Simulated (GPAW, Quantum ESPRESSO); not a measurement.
The O K edge of atom 5 in Ca3GeO (Pm-3m), with 6 Ca at 2.36 Å (octahedral, site symmetry m-3m), was computed in 2 ways: excited-electron core hole (neutral cell) and no core hole. Program and functional: Quantum ESPRESSO XSpectra, LDA, Lorentzian half width 0.3 eV up to 4 eV, rising linearly to 2.5 eV at 25 eV; cells of 5 and 10 atoms (the run without a hole in the smaller).

Each run is counted from its own lowest empty level or Fermi level and scaled to a mean of 1 over its first 20 eV.

```tsv
E (eV)	run 1	run 2
-2.0	0.07	0.04
-1.5	0.09	0.05
-1.0	0.14	0.06
-0.5	0.26	0.08
0.0	0.78	0.14
0.5	1.64	0.24
1.0	1.72	0.63
1.5	1.42	1.34
2.0	1.34	1.40
2.5	0.98	1.14
3.0	1.19	1.11
3.5	1.93	1.13
4.0	2.67	0.90
4.5	2.12	1.29
5.0	1.86	2.06
5.5	1.14	2.49
6.0	0.87	2.34
6.5	1.02	1.83
7.0	1.09	1.43
7.5	0.85	1.40
8.0	0.62	1.48
8.5	0.52	1.25
9.0	0.50	0.93
9.5	0.52	0.73
10.0	0.56	0.66
10.5	0.60	0.63
11.0	0.64	0.62
11.5	0.68	0.62
12.0	0.72	0.65
12.5	0.76	0.69
13.0	0.81	0.72
13.5	0.85	0.76
14.0	0.86	0.79
14.5	0.85	0.82
15.0	0.83	0.83
15.5	0.80	0.82
16.0	0.78	0.79
16.5	0.76	0.76
17.0	0.75	0.74
17.5	0.75	0.72
18.0	0.76	0.72
18.5	0.76	0.73
19.0	0.78	0.73
19.5	0.81	0.74
20.0	0.84	0.74
20.5	0.86	0.75
21.0	0.86	0.77
21.5	0.86	0.79
22.0	0.85	0.80
22.5	0.84	0.80
23.0	0.83	0.80
23.5	0.82	0.80
24.0	0.80	0.80
24.5	0.78	0.80
25.0	0.76	0.79
25.5	0.74	0.78
26.0	0.73	0.77
26.5	0.72	0.76
27.0	0.71	0.75
27.5	0.70	0.74
28.0	0.69	0.73
28.5	0.68	0.72
29.0	0.67	0.71
29.5	0.67	0.70
30.0	0.66	0.70
30.5	0.65	0.69
31.0	0.63	0.68
31.5	0.62	0.67
32.0	0.60	0.67
```

Question: Which run is which?

Run 1: excited-electron core hole (neutral cell) (area from −2 to 6 eV 9.9, main maxima 0.7 eV (1.79), 3.9 eV (2.73), 6.8 eV (1.11) and 21.0 eV (0.86)). Run 2: no core hole (area from −2 to 6 eV 7.6, main maxima 1.9 eV (1.40), 3.2 eV (1.28), 5.6 eV (2.53) and 7.9 eV (1.48)). With each curve scaled to its own mean, the area from −2 to 6 eV with the hole is 9.9 against 7.6, and the centre of weight from −1 to 20 eV moves by -0.6 eV: the hole pulls the absorber's empty states down.

Measured cost of this study's runs, whether or not they are used above (LDA, Ca3GeO, cutoff 50 Ry), on shared hosts:

| program | run | atoms | k-mesh | core hole | hardware | wall time |
| --- | --- | --- | --- | --- | --- | --- |
| Quantum ESPRESSO's pw.x | SCF | 5 | 6×6×6 | – | 4 MPI ranks of Arm Neoverse V1 | 22 s |
| Quantum ESPRESSO's xspectra.x | a stored spectrum broadened anew | 5 | 6×6×6 | – | 1 thread of Arm Neoverse V1 | 2.7 s |
| Quantum ESPRESSO's pw.x | SCF | 10 | 5×5×5 | XCH | 4 MPI ranks of Arm Neoverse V1 | 60 s |
| Quantum ESPRESSO's xspectra.x | a stored spectrum broadened anew | 10 | 6×6×6 | XCH | 1 thread of Arm Neoverse V1 | 3 s |

Each time is that of one step. Some steps read the files of earlier runs, which need not all be listed here.

[Banner, clock and machine lines of the logs are left out without a mark of their own.]

[Logs are printed without paths, hosts, clocks, repeated set-up lines and the standing remarks that a program may print on its own settings, such as how far it seeks lower states.]

[Hosts, paths, dates, database ids (printed as entryN), source tags and the programs' standing remarks are cut or masked in the printed files.]

[Lists of maxima count a maximum above −3 eV only where it reaches 4 % of the highest in the window and stands out from its surroundings by 2 % of it (1.5 % where it reaches 55 %); shoulders and weaker maxima are passed over, and of the rest the first, up to two pre-edge ones and the few strongest are named.]

[This study's Quantum ESPRESSO runs used version 7.5.]
